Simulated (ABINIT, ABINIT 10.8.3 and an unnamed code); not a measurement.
# K2NaYF6 (Fm-3m): one GW calculation in two programs

Aim: repeat a many-body step on K2NaYF6 (Fm-3m) in a second program.

Program: ABINIT 10.8.3 and the unnamed code. Level of theory: PBEsol and many-body steps on it, plane waves. Results are calculated unless marked as measured.

Report form: the programs' logs are mostly left out.

## (1) Starting point

It takes space group Fm-3m (No. 225, cubic). The conventional cell has a = 8.917 Å, b = 8.917 Å, c = 8.917 Å, α = 90.00°, β = 90.00°, γ = 90.00°. K has 12 F at 3.15 Å nearest. Nearest to Na lie 6 F at 2.28 Å. Y has 6 F at 2.18 Å nearest. Nearest to F lie 1 Y at 2.18 Å and 1 Na at 2.28 Å and 4 K at 3.15 Å. Farther neighbours and most contacts between anions are not listed.

The cell and positions are those that the Materials Project relaxed with its own functionals (PBE, PBE+U or r2SCAN), kept fixed.

## (2) Empty states on the mesh, 2×2×2 mesh, 556 bands

This step: ABINIT 10.8.3; DFT, PBEsol, plane waves, norm-conserving pseudopotentials.

The sums over transitions need many empty states on a uniform mesh; this step solves for them.

run.abi

```
acell 3*1.0 Angstrom
rprim 
  -0.000000000000 4.458286000000 4.458286000000
  4.458286000000 0.000000000000 4.458286000000
  4.458286000000 4.458286000000 0.000000000000
ntypat 4
znucl 19 11 39 9
natom 10
typat 1 1 2 3 4 4 4 4 4 4
xred 
  0.750000000000 0.750000000000 0.750000000000
  0.250000000000 0.250000000000 0.250000000000
  0.500000000000 0.500000000000 0.500000000000
  0.000000000000 -0.000000000000 0.000000000000
  0.755598000000 0.244402000000 0.244402000000
  0.244402000000 0.244402000000 0.755598000000
  0.244402000000 0.755598000000 0.755598000000
  0.244402000000 0.755598000000 0.244402000000
  0.755598000000 0.244402000000 0.755598000000
  0.755598000000 0.755598000000 0.244402000000
pp_dirpath "pseudos"
pseudos "K.upf, Na.upf, Y.upf, F.upf"
ecut 38
ngkpt 2 2 2
nshiftk 1
shiftk 0 0 0
kptopt 1
chksymbreak 0
iscf -2
irdden 1
istwfk *1
nband 556
nbdbuf 50
tolwfr 1e-09
nstep 60
prtvol 0
indata_prefix "in"
outdata_prefix "out"
tmpdata_prefix "tmp"
```

The run is started by

```
OMP_NUM_THREADS=1 mpirun -n 3 abinit run.abi > log
```

This step gave:

```yaml
gap: 6.161 eV
k_of_the_valence_top: 0, 0, 0
k_of_the_conduction_bottom: 0, 0, 0
least_direct_gap: 6.161 eV
k_points_computed: 3
lowest_point_of_the_top_converged_band_above_the_valence_top: 105.8994 eV
```

On this mesh the gap is 6.161 eV.

The density comes from a self-consistent run that is not shown.

## (3) Screening, 2×2×2 mesh, 230 bands, screening to 141.5 eV

The RPA dielectric matrix is built and inverted for each q.

This step: RPA screening on PBEsol, plane waves, norm-conserving pseudopotentials.

Changes to run.abi since step 2:

```diff
@@ -28,10 +28,11 @@
 chksymbreak 0
-iscf -2
-irdden 1
 istwfk *1
-nband 556
-nbdbuf 50
-tolwfr 1e-09
-nstep 60
-prtvol 0
+occopt 1
+irdwfk 1
+optdriver 3
+nband 230
+ecuteps 5.2
+inclvkb 2
+awtr 1
+symchi 1
 indata_prefix "in"
```

The run is started by

```
OMP_NUM_THREADS=1 mpirun -n 4 abinit run.abi > log
```

This step gave:

* ε∞ with local fields, on this mesh, along the program's q direction: 1.932
* the same without local fields: 2.126
* plasma frequency: 24.95 eV
* plane waves in the screening matrix: 645

Local fields lower ε∞ by 9 %. On a Γ-centred mesh this coarse the value itself is usually too large, while a short band sum pulls it down.

## (4) ABINIT, norm-conserving, Godby-Needs plasmon pole

The self-energy is evaluated for the states that the input lists, and the levels follow from it, in one-shot runs by the linearised quasiparticle equation.

This step: G0W0 on PBEsol, plane waves, norm-conserving pseudopotentials.

Changes to run.abi since step 3:

```diff
@@ -31,8 +31,15 @@
 irdwfk 1
-optdriver 3
+optdriver 4
 nband 230
+gwcalctyp 0
+ecutsigx 38
+symsigma 1
+nkptgw 1
+kptgw 
+  0.0000000000 0.0000000000 0.0000000000
+bdgw 
+  38 44
 ecuteps 5.2
-inclvkb 2
-awtr 1
-symchi 1
+irdscr 1
+ppmodel 1
 indata_prefix "in"
```

Numbers from this step:

```yaml
g0w0_gap_on_the_points_computed: 9.535 eV
starting_gap_on_the_mesh: 6.161 eV
k_of_the_valence_top: 0, 0, 0
k_of_the_conduction_bottom: 0, 0, 0
z_at_the_valence_top: 0.808
z_at_the_conduction_bottom: 0.902
least_direct_g0w0_gap_on_the_computed_points: 9.535 eV
```

The gap on the mesh goes from 6.16 eV to 9.54 eV, a correction of +3.37 eV.

## (5) Screening, 2×2×2 mesh, 230 bands, screening to 141.5 eV

This step: RPA screening on PBEsol, plane waves, norm-conserving pseudopotentials.

Changes to run.abi since step 4:

```diff
@@ -31,15 +31,14 @@
 irdwfk 1
-optdriver 4
+optdriver 3
 nband 230
-gwcalctyp 0
-ecutsigx 38
-symsigma 1
-nkptgw 1
-kptgw 
-  0.0000000000 0.0000000000 0.0000000000
-bdgw 
-  38 44
 ecuteps 5.2
-irdscr 1
-ppmodel 1
+inclvkb 2
+awtr 1
+symchi 1
+gwcalctyp 2
+nfreqre 16
+freqremax 40 eV
+nfreqim 8
+spmeth 1
+nomegasf 120
 indata_prefix "in"
```

Numbers from this step:

```
ε∞ with local fields, on this mesh, along the program's q direction : 1.933
the same without local fields                                       : 2.128
plasma frequency                                                    : 24.95 eV
plane waves in the screening matrix                                 : 645
```

## (6) ABINIT, norm-conserving, contour deformation

This step: G0W0 on PBEsol, plane waves, norm-conserving pseudopotentials.

Changes to run.abi since step 5:

```diff
@@ -31,14 +31,14 @@
 irdwfk 1
-optdriver 3
+optdriver 4
 nband 230
+gwcalctyp 2
+ecutsigx 38
+symsigma 1
+nkptgw 1
+kptgw 
+  0.0000000000 0.0000000000 0.0000000000
+bdgw 
+  38 44
 ecuteps 5.2
-inclvkb 2
-awtr 1
-symchi 1
-gwcalctyp 2
-nfreqre 16
-freqremax 40 eV
-nfreqim 8
-spmeth 1
-nomegasf 120
+irdscr 1
 indata_prefix "in"
```

Numbers from this step:

* G0W0 gap on the points computed: 9.493 eV
* starting gap on the mesh: 6.161 eV
* k of the valence top: 0, 0, 0
* k of the conduction bottom: 0, 0, 0
* Z at the valence top: 0.785
* Z at the conduction bottom: 0.895
* least direct G0W0 gap on the computed points: 9.493 eV

Against G0W0 in ABINIT (2×2×2 mesh, 230 bands, screening to 141.5 eV, Godby-Needs plasmon pole), the gap moves by −0.042 eV.

## (7) the unnamed code, norm-conserving, Godby-Needs plasmon pole

This step: unnamed code; G0W0 on PBEsol, plane waves, norm-conserving pseudopotentials.

Now the one-shot GW correction: screening in the RPA, then the self-energy of the levels asked for.

input.yaml

```yaml
crystal:
  lattice:
    - [0.0, 4.458286, 4.458286]
    - [4.458286, 0.0, 4.458286]
    - [4.458286, 4.458286, 0.0]
  atoms:
    - { symbol: K, position: [0.75, 0.75, 0.75] }
    - { symbol: K, position: [0.25, 0.25, 0.25] }
    - { symbol: Na, position: [0.5, 0.5, 0.5] }
    - { symbol: "Y", position: [0.0, 0.0, 0.0] }
    - { symbol: F, position: [0.755598, 0.244402, 0.244402] }
    - { symbol: F, position: [0.244402, 0.244402, 0.755598] }
    - { symbol: F, position: [0.244402, 0.755598, 0.755598] }
    - { symbol: F, position: [0.244402, 0.755598, 0.244402] }
    - { symbol: F, position: [0.755598, 0.244402, 0.755598] }
    - { symbol: F, position: [0.755598, 0.755598, 0.244402] }
kpoints:
  mp_grid: { grid: [2, 2, 2] }
hamiltonian:
  xc: pbesol
  pseudopotentials: { kind: nc, accuracy: standard }
scf:
  occupations: { method: fixed }
gw:
  n_empty_bands: 190
  ecut_chi: 141.5
  qp_bands: [v2, c2]
  qp_kpoints: [[0.0, 0.0, 0.0]]
  screening: { model: godby_needs }
  pair_densities: pseudo
  plasmon_pole_fit_frequency: 24.948
basis:
  ecutwfc: 1034.03
```

The run is started by

```
dft run input.yaml --threads 4 --pin off --max-ram 14745MiB --backend cpu --events-out ev --progress --plain --runs-dir out
```

Elapsed: 16 s, on 4 threads; peak memory 1.5 GiB.

Numbers from this step:

- G0W0 gap on the points computed: 9.711 eV
- starting gap on the mesh: 6.159 eV
- Z at the valence top: 0.8007
- Z at the conduction bottom: 0.8965
- k of the valence top: 0, 0, 0
- k of the conduction bottom: 0, 0, 0
- gap by the linearised equation: 9.742 eV

Against G0W0 in ABINIT (2×2×2 mesh, 230 bands, screening to 141.5 eV, Godby-Needs plasmon pole), the gap moves by +0.176 eV.

## (8) the unnamed code, PAW, contour deformation

This step: G0W0 on PBEsol, plane waves, PAW.

Changes to input.yaml since step 7:

```diff
@@ -20,3 +20,2 @@
   xc: pbesol
-  pseudopotentials: { kind: nc, accuracy: standard }
 scf:
@@ -28,6 +27,2 @@
   qp_kpoints: [[0.0, 0.0, 0.0]]
-  screening: { model: godby_needs }
-  pair_densities: pseudo
-  plasmon_pole_fit_frequency: 24.948
-basis:
-  ecutwfc: 1034.03
+  screening: { model: contour_deformation }
```

It took 8.4 s on 4 threads; peak memory 0.77 GiB.

This step gave:

| Item | Value |
| --- | --- |
| G0W0 gap on the points computed | 9.581 eV |
| starting gap on the mesh | 6.142 eV |
| Z at the valence top | 0.7805 |
| Z at the conduction bottom | 0.8893 |
| k of the valence top | 0, 0, 0 |
| k of the conduction bottom | 0, 0, 0 |
| gap by the linearised equation | 9.645 eV |

Against G0W0 in ABINIT (2×2×2 mesh, 230 bands, screening to 141.5 eV, contour deformation), the gap moves by +0.088 eV.

## (9) the unnamed code, norm-conserving, contour deformation

This step: G0W0 on PBEsol, plane waves, norm-conserving pseudopotentials.

Changes to input.yaml since step 8:

```diff
@@ -20,2 +20,3 @@
   xc: pbesol
+  pseudopotentials: { kind: nc, accuracy: standard }
 scf:
@@ -28 +29,4 @@
   screening: { model: contour_deformation }
+  pair_densities: pseudo
+basis:
+  ecutwfc: 1034.03
```

Elapsed: 17 s, on 4 threads; peak memory 1.5 GiB.

This step gave:

| Item | Value |
| --- | --- |
| G0W0 gap on the points computed | 9.643 eV |
| starting gap on the mesh | 6.159 eV |
| k of the valence top | 0, 0, 0 |
| k of the conduction bottom | 0, 0, 0 |
| gap by the linearised equation | 9.713 eV |

Against G0W0 in ABINIT (2×2×2 mesh, 230 bands, screening to 141.5 eV, contour deformation), the gap moves by +0.150 eV.

## (10) Side by side

Times are wall times on the hardware named with each run, good to a factor of about two.

```tsv
run	mesh	bands	screening cutoff (eV)	DFT gap (eV)	gap on the mesh (eV)	direct (eV)	ε∞ used	time
ABINIT, norm-conserving, Godby-Needs plasmon pole	2×2×2	230	141.5	6.161	9.535	9.535	1.93	-
ABINIT, norm-conserving, contour deformation	2×2×2	230	141.5	6.161	9.493	9.493	1.93	-
unnamed code, norm-conserving, Godby-Needs plasmon pole	2×2×2	230	141.5	6.159	9.711	-	1.94	16 s
unnamed code, PAW, contour deformation	2×2×2	230	141.5	6.142	9.581	-	1.94	8.4 s
unnamed code, norm-conserving, contour deformation	2×2×2	230	141.5	6.159	9.643	-	1.94	17 s
```

## (11) Outcome

```yaml
abinit_norm_conserving_godby_needs_plasmon_pole: 9.535 eV
abinit_norm_conserving_contour_deformation: 9.493 eV
dft_norm_conserving_godby_needs_plasmon_pole: 9.711 eV
dft_paw_contour_deformation: 9.581 eV
dft_norm_conserving_contour_deformation: 9.643 eV
known_limits: not at the basis limit; no spin-orbit coupling; coarse k mesh
```

What this shows: unnamed code, norm-conserving, Godby-Needs plasmon pole lies +0.176 eV from ABINIT, norm-conserving, Godby-Needs plasmon pole; the starts differ by −0.001 eV and the shifts by +0.177 eV. The unnamed code solves the quasiparticle equation for its root while ABINIT linearises it; linearised, the unnamed code gives 9.742 eV, +0.207 eV from ABINIT. The unnamed code, PAW, contour deformation lies +0.088 eV from ABINIT, norm-conserving, contour deformation; the starts differ by −0.019 eV and the shifts by +0.108 eV. The unnamed code solves the quasiparticle equation for its root while ABINIT linearises it; linearised, the unnamed code gives 9.645 eV, +0.152 eV from ABINIT. The unnamed code, norm-conserving, contour deformation lies +0.150 eV from ABINIT, norm-conserving, contour deformation; the starts differ by −0.001 eV and the shifts by +0.151 eV. The unnamed code solves the quasiparticle equation for its root while ABINIT linearises it; linearised, the unnamed code gives 9.713 eV, +0.220 eV from ABINIT. Rows with PAW differ in potentials and in the treatment of core-valence exchange; only pairs with norm-conserving files and the same frequency model test the programs themselves. The unnamed code builds its density on the GW mesh itself and its time holds the whole chain; ABINIT read a density from a denser mesh. Bands and cutoff are finite, so the gap is not at the basis limit. The miss can reach some tenths of an eV and take either sign; the mesh is an error of its own. In the G0W0 runs levels were corrected at 1 k point alone, so a gap called «on the mesh» is the least over those, and an edge elsewhere would be missed. The 2×2×2 mesh is coarse for this cell (its supercell is 13 Å along the shortest edge). The RPA ε∞ on it, from the PBEsol start, is 1.94; such meshes misread the long-range screening, most where the gap is narrow. The many-body steps are scalar-relativistic: spin-orbit coupling is not in them.

[Paths, hosts, dates, memory and timing lines, banners, echoed tables and standing remarks are left out of the program output.]

[Logs are printed without paths, hosts, clocks, repeated set-up lines and the standing remarks that a program may print on its own settings, such as how far it seeks lower states.]

[Runs of the session that timed out or met a known fault of the program may be left out.]

[Hosts, paths, dates, database ids (printed as entryN), source tags and the programs' standing remarks are cut or masked in the printed files.]

[G0W0 gaps are taken among the corrected bands and points alone; a level outside them can change the order at an edge.]

[Where the unnamed code stands beside ABINIT at settings called matched, ABINIT's density can come from a denser mesh and the files from another edition; pairs whose starting gaps differed by over 0.03 eV were left out, so agreement reads better than it is.]
